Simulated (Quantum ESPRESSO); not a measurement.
# Magnetic state of Cs2MnCl4 from several starts, part 2 of 3

Does Cs2MnCl4 prefer parallel or opposed moments, or none?

Quantum ESPRESSO 7.5; PBE with U = 4 eV on Mn d (ortho-atomic projectors); plane waves with GBRV 1.5 PBE potentials, no spin-orbit coupling.

So far, absolute magnetization (μB): step 2 (run 1 (ferro +)) 5.02.

## Step 3: Run 2, typed as antiferro q=(0,0,1/2) +−

The cell is doubled to 14 atoms to hold this order. The wavevector q is in fractions of the reciprocal vectors of the crystal's primitive cell, as the cells of these inputs are built from it; moments change sign between cells as cos(2π q·R).

Input file pw.in:

```
&CONTROL
  calculation = 'scf'
  prefix = 'pwscf'
  outdir = './tmp'
  pseudo_dir = './pseudo'
  disk_io = 'nowf'
/
&SYSTEM
  ibrav = 0
  celldm(1) = 8
  nat = 14
  ntyp = 4
  ecutwfc = 40
  ecutrho = 280
  nbnd = 79
  occupations = 'smearing'
  smearing = 'fd'
  degauss = 0.00367493
  nspin = 2
  starting_magnetization(1) = 0
  starting_magnetization(2) = 0.3
  starting_magnetization(3) = -0.3
  starting_magnetization(4) = 0
/
&ELECTRONS
  conv_thr = 2.8d-08
  electron_maxstep = 150
  mixing_beta = 0.3
/
ATOMIC_SPECIES
Cs    132.9055 cs_pbe_v1.uspp.F.UPF
Mn1    54.9380 mn_pbe_v1.5.uspp.F.UPF
Mn2    54.9380 mn_pbe_v1.5.uspp.F.UPF
Cl     35.4500 cl_pbe_v1.4.uspp.F.UPF
CELL_PARAMETERS alat
  -0.6070962954485    0.6070962954485    2.0067152021493
   0.6070962954485   -0.6070962954485    2.0067152021493
   1.2141925908971    1.2141925908971   -4.0134304042985
ATOMIC_POSITIONS crystal
Cs      0.3568023700    0.3568023700    0.0000000000
Cs      0.3568023700    0.3568023700    0.5000000000
Cs      0.6431976300    0.6431976300    0.0000000000
Cs      0.6431976300    0.6431976300    0.5000000000
Mn1     0.0000000000    0.0000000000    0.0000000000
Mn2     0.0000000000    0.0000000000    0.5000000000
Cl      0.1485158100    0.1485158100    0.0000000000
Cl      0.1485158100    0.1485158100    0.5000000000
Cl      0.8514841900    0.8514841900    0.0000000000
Cl      0.8514841900    0.8514841900    0.5000000000
Cl      0.5000000000    0.0000000000    0.2500000000
Cl      0.5000000000    0.0000000000    0.7500000000
Cl      0.0000000000    0.5000000000    0.2500000000
Cl      0.0000000000    0.5000000000    0.7500000000
K_POINTS automatic
6 6 3 0 0 0
HUBBARD {ortho-atomic}
U Mn1-3d 4.0000
U Mn2-3d 4.0000
```

Started as:

```
> OMP_NUM_THREADS=1 mpirun -n 4 pw.x -nk 4 -in pw.in > pw.out
```

Log:

```text
[banner, memory and clock lines left out]
Program PWSCF v.7.5 starts

     Message from routine setup:
     using ibrav=0 with symmetry is DISCOURAGED, use correct ibrav instead

     bravais-lattice index     =            0
     lattice parameter (alat)  =       8.0000  a.u.
     unit-cell volume          =    3029.4295 (a.u.)^3
     number of atoms/cell      =           14
     number of atomic types    =            4
     number of electrons       =       122.00
     number of Kohn-Sham states=           79
     kinetic-energy cutoff     =      40.0000  Ry
     charge density cutoff     =     280.0000  Ry
     scf convergence threshold =      2.8E-08
     mixing beta               =       0.3000
     number of iterations used =            8  plain     mixing
     Exchange-correlation=  SLA  PW   PBX  PBC
                           (   1   4   3   4   0   0   0)
     Hubbard projectors: ortho-atomic
     Hubbard parameters of DFT+U (Dudarev formulation) in eV:
     U(Mn1-3d) =  4.0000
     U(Mn2-3d) =  4.0000

     Internal variables: lda_plus_u =T, lda_plus_u_kind = 0

     Internal variables: orbital_resolved =F, hub_pot_fix =F, apply_U = F

     celldm(1)=   8.000000  celldm(2)=   0.000000  celldm(3)=   0.000000
     celldm(4)=   0.000000  celldm(5)=   0.000000  celldm(6)=   0.000000

     crystal axes: (cart. coord. in units of alat)
               a(1) = (  -0.607096   0.607096   2.006715 )
               a(2) = (   0.607096  -0.607096   2.006715 )
               a(3) = (   1.214193   1.214193  -4.013430 )

     reciprocal axes: (cart. coord. in units 2 pi/alat)
               b(1) = ( -0.000000  0.823593  0.249163 )
               b(2) = (  0.823593 -0.000000  0.249163 )
               b(3) = (  0.411796  0.411796  0.000000 )

     PseudoPot. # 1 for Cs read from file:
     cs_pbe_v1.uspp.F.UPF
     Pseudo is Ultrasoft + core correction, Zval =  9.0

     PseudoPot. # 2 for Mn read from file:
     mn_pbe_v1.5.uspp.F.UPF
     Pseudo is Ultrasoft + core correction, Zval = 15.0

     PseudoPot. # 3 for Mn read from file:
     mn_pbe_v1.5.uspp.F.UPF
     Pseudo is Ultrasoft + core correction, Zval = 15.0

     PseudoPot. # 4 for Cl read from file:
     cl_pbe_v1.4.uspp.F.UPF
     Pseudo is Ultrasoft + core correction, Zval =  7.0

     atomic species   valence    mass     pseudopotential
     Cs                9.00   132.90550     Cs( 1.00)
     Mn1              15.00    54.93800     Mn( 1.00)
     Mn2              15.00    54.93800     Mn( 1.00)
     Cl                7.00    35.45000     Cl( 1.00)

     Starting magnetic structure
     atomic species   magnetization
     Cs              0.000
     Mn1             0.300
     Mn2            -0.300
     Cl              0.000

      8 Sym. Ops., with inversion, found

   Cartesian axes

     site n.     atom                  positions (alat units)
         1        Cs     tau(   1) = (   0.0000000   0.0000000   1.4320015  )
         2        Cs     tau(   2) = (   0.6070963   0.6070963  -0.5747137  )
         3        Cs     tau(   3) = (   0.0000000   0.0000000   2.5814289  )
         4        Cs     tau(   4) = (   0.6070963   0.6070963   0.5747137  )
         5        Mn1    tau(   5) = (   0.0000000   0.0000000   0.0000000  )
         6        Mn2    tau(   6) = (   0.6070963   0.6070963  -2.0067152  )
         7        Cl     tau(   7) = (   0.0000000   0.0000000   0.5960579  )
         8        Cl     tau(   8) = (   0.6070963   0.6070963  -1.4106573  )
         9        Cl     tau(   9) = (  -0.0000000  -0.0000000   3.4173725  )
        10        Cl     tau(  10) = (   0.6070963   0.6070963   1.4106573  )
        11        Cl     tau(  11) = (   0.0000000   0.6070963   0.0000000  )
        12        Cl     tau(  12) = (   0.6070963   1.2141926  -2.0067152  )
        13        Cl     tau(  13) = (   0.6070963   0.0000000   0.0000000  )
        14        Cl     tau(  14) = (   1.2141926   0.6070963  -2.0067152  )

     number of k points=    26  Fermi-Dirac smearing, width (Ry)=  0.0037
                       cart. coord. in units 2pi/alat
        k(    1) = (   0.0000000   0.0000000   0.0000000), wk =   0.0092593
        k(    2) = (   0.1372654   0.1372654   0.0000000), wk =   0.0185185
        k(    3) = (   0.1372654  -0.0000000   0.0415272), wk =   0.0740741
        k(    4) = (   0.2745309   0.1372654   0.0415272), wk =   0.0370370
        k(    5) = (   0.2745309  -0.0000000   0.0830545), wk =   0.0740741
        [... 21 further k-points ...]

     Dense  grid:   239729 G-vectors     FFT dimensions: (  96,  96, 192)

     Smooth grid:   103681 G-vectors     FFT dimensions: (  72,  72, 144)

     Check: negative core charge=   -0.000010
     Generating pointlists ...
     new r_m :   0.3448 (alat units)  2.7586 (a.u.) for type    1
     new r_m :   0.2459 (alat units)  1.9670 (a.u.) for type    2
     new r_m :   0.2459 (alat units)  1.9670 (a.u.) for type    3
     new r_m :   0.2459 (alat units)  1.9670 (a.u.) for type    4

     Initial potential from superposition of free atoms

     starting charge     120.8422, renormalised to     122.0000

     negative rho (up, down):  6.073E-02 6.073E-02

     STARTING HUBBARD OCCUPATIONS:

     =================== HUBBARD OCCUPATIONS ===================
     ------------------------ ATOM    5 ------------------------
     Tr[ns(  5)] (up, down, total) =   5.00000  0.00000  5.00000
     Atomic magnetic moment for atom   5 =   5.00000
     [... lines left out ...]
     ------------------------ ATOM    6 ------------------------
     Tr[ns(  6)] (up, down, total) =   0.00000  5.00000  5.00000
     Atomic magnetic moment for atom   6 =  -5.00000
     [... lines left out ...]
     Number of occupied Hubbard levels =   10.0000

     Atomic wfc used for Hubbard projectors are orthogonalized

     Starting wfcs are  110 randomized atomic wfcs

     Self-consistent Calculation

     iteration #  1     ecut=    40.00 Ry     beta= 0.30
     Davidson diagonalization with overlap
     ethr =  1.00E-02,  avg # of iterations =  4.0

     =================== HUBBARD OCCUPATIONS ===================
     ------------------------ ATOM    5 ------------------------
     Tr[ns(  5)] (up, down, total) =   4.97553  0.17664  5.15217
     Atomic magnetic moment for atom   5 =   4.79889
     [... lines left out ...]
     ------------------------ ATOM    6 ------------------------
     Tr[ns(  6)] (up, down, total) =   0.17664  4.97554  5.15218
     Atomic magnetic moment for atom   6 =  -4.79890
     [... lines left out ...]
     Number of occupied Hubbard levels =   10.3044

     Threshold (ethr) on eigenvalues was too large:
     Diagonalizing with lowered threshold

     Davidson diagonalization with overlap
     ethr =  4.33E-04,  avg # of iterations =  4.8

     negative rho (up, down):  6.102E-02 6.102E-02

     total energy              =    -942.55606737 Ry
     estimated scf accuracy    <       0.52279144 Ry

     total magnetization       =    -0.00 Bohr mag/cell
     absolute magnetization    =     9.76 Bohr mag/cell

     iteration #  2     ecut=    40.00 Ry     beta= 0.30
     Davidson diagonalization with overlap
     ethr =  4.29E-04,  avg # of iterations =  4.2

     negative rho (up, down):  6.031E-02 6.031E-02

     total energy              =    -942.60060755 Ry
     estimated scf accuracy    <       0.09363549 Ry

     total magnetization       =     0.00 Bohr mag/cell
     absolute magnetization    =     9.74 Bohr mag/cell

     [... further iterations left out ...]

     iteration #  9     ecut=    40.00 Ry     beta= 0.30
     Davidson diagonalization with overlap
     ethr =  5.57E-10,  avg # of iterations =  3.5

     negative rho (up, down):  5.867E-02 5.867E-02

     total energy              =    -942.62592179 Ry
     estimated scf accuracy    <       0.00000010 Ry

     total magnetization       =    -0.00 Bohr mag/cell
     absolute magnetization    =     9.80 Bohr mag/cell

     iteration # 10     ecut=    40.00 Ry     beta= 0.30
     Davidson diagonalization with overlap
     ethr =  7.85E-11,  avg # of iterations =  3.1

     negative rho (up, down):  5.866E-02 5.866E-02

     Magnetic moment per site  (integrated on atomic sphere of radius R)
     atom   1 (R=0.345)  charge=  7.3774  magn=  0.0006
     atom   2 (R=0.345)  charge=  7.3774  magn= -0.0006
     atom   3 (R=0.345)  charge=  7.3774  magn=  0.0006
     atom   4 (R=0.345)  charge=  7.3774  magn= -0.0006
     atom   5 (R=0.246)  charge= 12.9802  magn=  4.4691
     atom   6 (R=0.246)  charge= 12.9802  magn= -4.4691
     atom   7 (R=0.246)  charge=  5.5634  magn=  0.0151
     atom   8 (R=0.246)  charge=  5.5634  magn= -0.0151
     atom   9 (R=0.246)  charge=  5.5634  magn=  0.0151
     atom  10 (R=0.246)  charge=  5.5634  magn= -0.0151
     atom  11 (R=0.246)  charge=  5.5876  magn= -0.0000
     atom  12 (R=0.246)  charge=  5.5876  magn= -0.0000
     atom  13 (R=0.246)  charge=  5.5876  magn= -0.0000
     atom  14 (R=0.246)  charge=  5.5876  magn= -0.0000

     End of self-consistent calculation

     =================== HUBBARD OCCUPATIONS ===================
     ------------------------ ATOM    5 ------------------------
     Tr[ns(  5)] (up, down, total) =   4.98045  0.24244  5.22289
     Atomic magnetic moment for atom   5 =   4.73801
     [... lines left out ...]
     ------------------------ ATOM    6 ------------------------
     Tr[ns(  6)] (up, down, total) =   0.24244  4.98045  5.22289
     Atomic magnetic moment for atom   6 =  -4.73800
     [... lines left out ...]
     Number of occupied Hubbard levels =   10.4458

     [... lines left out ...]
     the Fermi energy is     5.9058 ev

!    total energy              =    -942.62592202 Ry
     estimated scf accuracy    <       0.00000001 Ry
     smearing contrib. (-TS)   =      -0.00000000 Ry
     internal energy E=F+TS    =    -942.62592202 Ry

     The total energy is F=E-TS. E is the sum of the following terms:
     one-electron contribution =    -573.39259749 Ry
     hartree contribution      =     327.56608453 Ry
     xc contribution           =    -250.55733301 Ry
     ewald contribution        =    -446.31402922 Ry
     Hubbard energy            =       0.07195319 Ry

     total magnetization       =     0.00 Bohr mag/cell
     absolute magnetization    =     9.80 Bohr mag/cell

     convergence has been achieved in  10 iterations
```

It took 7.8 min on 4 MPI ranks of Intel Xeon 6975P-C (Granite Rapids), shared host; peak memory 3.3 GiB; 31 min of CPU time.

Spin moment in the atom's sphere by atom:

```
atom  spin moment in the atom's sphere (μB)
 Cs1                                   0.00
 Cs2                                   0.00
 Cs3                                   0.00
 Cs4                                   0.00
 Mn5                                   4.47
 Mn6                                  -4.47
 Cl7                                   0.02
 Cl8                                  -0.02
 Cl9                                   0.02
Cl10                                  -0.02
Cl11                                   0.00
Cl12                                   0.00
Cl13                                   0.00
Cl14                                   0.00
```

Read from the output:

| Property | Result |
| --- | --- |
| smearing term TS | 2.00e-13 eV |
| magnetization | 0 μB |
| absolute magnetization | 9.805 μB |
| final state | antiferromagnetic |

[end of part 2 of 3]

[Logs and program files are shortened in this print: banners, set-up blocks, solver, clock and traceback lines can be left out without a mark of their own.]

[Logs are printed without paths, hosts, clocks, repeated set-up lines and the standing remarks that a program may print on its own settings, such as how far it seeks lower states.]

[Hosts, paths, dates, database ids (printed as entryN), source tags and the programs' standing remarks are cut or masked in the printed files.]

[Where a cell is said to come from a database of computed structures, the database is the Materials Project.]
